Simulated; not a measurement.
# Ge2Sb2Te5 (P-3m1): a many-body input that goes wrong, and its mend

Aim: the G0W0 gap of Ge2Sb2Te5 (P-3m1). The first input has a fault.

Method: G0W0 on PBE, plane waves, PAW; PAW set soft_1.

**1. The structure**

Symmetry: P-3m1, No. 164, trigonal system. Conventional cell: a = 4.294 Å, b = 4.294 Å, c = 17.101 Å, α = 90.00°, β = 90.00°, γ = 120.00°. Ge has 6 Te at 3.00 to 3.04 Å nearest. Sb has 6 Te at 3.01 to 3.20 Å nearest. Nearest to Te lie 6 Ge at 3.04 Å. Nearest to Te lie 3 Ge at 3.00 Å and 3 Sb at 3.20 Å. Nearest to Te lie 3 Sb at 3.01 Å. Farther neighbours and most contacts between anions are not listed.

The cell and positions are those that the Materials Project relaxed with its own functionals (PBE, PBE+U or r2SCAN), kept fixed. Spin-orbit coupling is left out unless a step names it. The default PAW set here is soft_1. Its files were made with PBE.

**2. First try**

input.yaml reads:

```yaml
crystal:
  lattice:
    - [4.2940644248, 0.0, 0.0]
    - [-2.1470322124, 3.7187688774, 0.0]
    - [0.0, 0.0, 17.101346]
  atoms:
    - { symbol: Ge, position: [0.33333333, 0.66666667, 0.897105] }
    - { symbol: Ge, position: [0.66666667, 0.33333333, 0.102895] }
    - { symbol: Sb, position: [0.0, 0.0, 0.679932] }
    - { symbol: Sb, position: [0.0, 0.0, 0.320068] }
    - { symbol: Te, position: [0.0, 0.0, 0.0] }
    - { symbol: Te, position: [0.66666667, 0.33333333, 0.798458] }
    - { symbol: Te, position: [0.33333333, 0.66666667, 0.201542] }
    - { symbol: Te, position: [0.33333333, 0.66666667, 0.580108] }
    - { symbol: Te, position: [0.66666667, 0.33333333, 0.419892] }
kpoints:
  mp_grid: { grid: [6, 6, 1] }
hamiltonian:
  xc: pbe
  pseudopotentials: { kind: paw_fr, paw: { folder: soft_1 } }
scf:
  occupations: { method: fixed }
magnetization:
  noncollinear: true
  spin_orbit: true
gw:
  n_empty_bands: 288
  ecut_chi: 60
  qp_bands: [v3, c3]
  qp_kpoints: band_edges
  screening: { model: contour_deformation }
```

The run is started by

```bash
$ dft run input.yaml --threads 3 --pin off --max-ram 92160MiB --backend cpu --events-out ev --progress --plain --runs-dir out
```

Numbers of over 12 decimals in the logs are rounded to 6 here.

What it wrote:

```text
Error: gw: with magnetization.noncollinear: true — the χ₀/Σ pipeline is wired for the unpolarised channel only — spinor oscillator elements and the per-channel sum are not implemented; use an unpolarised deck
```

Elapsed: 0.06 s, on 3 threads of AMD EPYC 7R13 (Zen 3), shared host; peak memory 0.039 GiB.

Q: What is the fault?

The input was rejected at the start.

The program's message: “Error: gw: with magnetization.noncollinear: true — the χ₀/Σ pipeline is wired for the unpolarised channel only — spinor oscillator elements and the per-channel sum are not implemented; use an unpolari …”

The fault: spin-orbit coupling. The physics allows it, but this program's G0W0 has no spinor form; spin-orbit coupling is taken from a separate density-functional step.

**3. A better input**

Now the one-shot GW correction: screening in the RPA, then the self-energy of the levels asked for. This step takes PAW set soft_1 files.

Edit input.yaml of step 2 so:

```diff
@@ -19,11 +19,8 @@
   xc: pbe
-  pseudopotentials: { kind: paw_fr, paw: { folder: soft_1 } }
+  pseudopotentials: { kind: paw, paw: { folder: soft_1 } }
 scf:
   occupations: { method: fixed }
-magnetization:
-  noncollinear: true
-  spin_orbit: true
 gw:
-  n_empty_bands: 288
-  ecut_chi: 60
+  n_empty_bands: 477
+  ecut_chi: 84
   qp_bands: [v3, c3]
```

The run is started by

```bash
$ dft run input.yaml --threads 3 --pin off --max-ram 92160MiB --backend cuda --events-out ev --progress --plain --runs-dir out --devices 1 --max-vram 13GiB
```

What it wrote:

```text
GPUs: using 1 of 1 available (devices: 1).
[...]
device memory: the entry about to start is reckoned to put 4.5 GiB on a device that reports 41.2 GiB free (of which the cap on the GPU budget leaves the run 13.0 GiB)
GPU FFT provider: cuFFT
GPU libraries: cuBLAS 13.8.2, cuFFT 12.4.0, cuSOLVER 12.3.4
Crystal: 9 atoms, lattice volume = 273.085 Å³
Basis set: ecut = 420 eV, 5295 PW (Γ)
Bands: 83, of which v1, the nominal top of the filled ones, is band 69 counted from 1 (68 counted from 0)
Symmetry: 12 space group operations
[...]
k-points: 7 of 36
[...]
GPU buffer pool allocated for 108000 grid points (all kernels)
GPU transforms: local potential and band sums: pruned to the plane-wave sphere, on 30×30×120
[...]
SCF iter   1: F=—  HF=-56460.932716 eV  |F-HF|=—  |Δ(HF+E_count)|=         —  Δρ=1.54e-2  dr2=1.05e1  ethr=3.10e-3  ⟨swp⟩=4.9  Hψ=1861  notcnv=0  defer=80
[...]
0    67      8.0884   -14.3311     0.1546   -14.1373  0.7400     8.0491     8.0492  root
     0    68      8.3973   -14.3874     0.3347   -13.9764  0.7392     8.3208     8.3210  root
     0    69      9.2318   -14.4066     0.0450   -14.2909  0.7424     9.1609     9.1611  root
     0    70      9.5063    -9.7141    -2.8329   -12.5162  0.7418     9.4755     9.4754  root
     0    71      9.5063    -9.7141    -2.8329   -12.5162  0.7418     9.4755     9.4754  root
     0    72      9.5514    -9.4169    -3.1904   -12.6244  0.7514     9.5685     9.5685  root
     1    67      8.1649   -15.3179     1.2016   -13.9314  0.7294     7.9773     7.9800  root
     1    68      8.5658   -15.2789     0.7437   -14.4269  0.7358     8.4569     8.4574  root
[...]
6    69      8.5653   -15.0921     0.7592   -14.1938  0.7368     8.4251     8.4262  root
     6    70      9.9321    -9.4197    -3.2244   -12.6519  0.7412     9.9399     9.9399  root
     6    71      9.9321    -9.4197    -3.2244   -12.6519  0.7412     9.9399     9.9399  root
     6    72     10.1759    -9.4592    -3.2900   -12.7633  0.7381    10.1900    10.1900  root
[key lines of the parts left out:]
SCF converged after 11 iterations
Free energy (F): -56460.360881 eV
Fermi energy:    9.231845 eV
```

Wall time 49 s (1 × NVIDIA H100 80GB HBM3 (shared by 6 runs) with 3 threads); peak memory 1.9 GiB.

Numbers from this step:

| Quantity | Value |
| --- | --- |
| bands summed | 546 |
| RPA ε∞ on this mesh (eigenvalues) | 59.40, 214.0, 214.0 |
| plane waves in the screening matrix | 463 |
| q-points in the mesh | 36 |
| G0W0 gap on the mesh | 0.3143 eV |
| k of the valence top | 0, 0, 0 |
| k of the conduction bottom | 0, 0, 0 |
| starting gap on the mesh | 0.2744 eV |
| Z at the valence top | 0.7424 |
| Z at the conduction bottom | 0.7418 |
| least direct G0W0 gap on the computed points | 0.3143 eV |

The gap on the mesh goes from 0.27 eV to 0.31 eV, a correction of +0.04 eV. Between the two edge states, bare exchange in place of the xc potential would open the gap by 2.92 eV, and correlation takes back 2.88 eV.

**4. Summary of results**

```json
{
 "first try": "refused after 0.06 s",
 "better run": "G0W0 gap on the mesh 0.31 eV (6×6×1 mesh, 477 empty bands, screening to 84 eV, PAW set soft_1 files)"
}
```

What this shows: The second run differs in: start, files, empty bands and screening cutoff (eV). Bands and cutoff are finite, so the gap is not at the basis limit. The miss can reach some tenths of an eV and take either sign; the mesh is an error of its own. The 6×6×1 mesh is coarse for this cell (its supercell is 17 Å along the shortest edge). The RPA ε∞ on it, from the PBE start, is 59.40 and 213.95; such meshes misread the long-range screening, most where the gap is narrow. With atoms this heavy and so narrow a gap, spin-orbit coupling can invert the bands. These scalar-relativistic gaps are then model values, not to be set against experiment, and a spin-orbit change taken from DFT can't simply be added. On this mesh the RPA ε∞ passes 90, more than nearly any semiconductor shows; a coarse mesh does this where one point with a narrow direct gap carries much weight. The screening is then too strong, and the G0W0 gap should not be taken as the material's.

[Paths, hosts, dates, memory and timing lines, banners, echoed tables and standing remarks are left out of the program output.]

[Logs are printed without paths, hosts, clocks, repeated set-up lines and the standing remarks that a program may print on its own settings, such as how far it seeks lower states.]

[Runs of the session that timed out or met a known fault of the program may be left out.]

[Cells called generated may have been cut or substituted from an entry of the Crystallography Open Database or the Materials Project.]

[Hosts, paths, dates, database ids (printed as entryN), source tags and the programs' standing remarks are cut or masked in the printed files.]
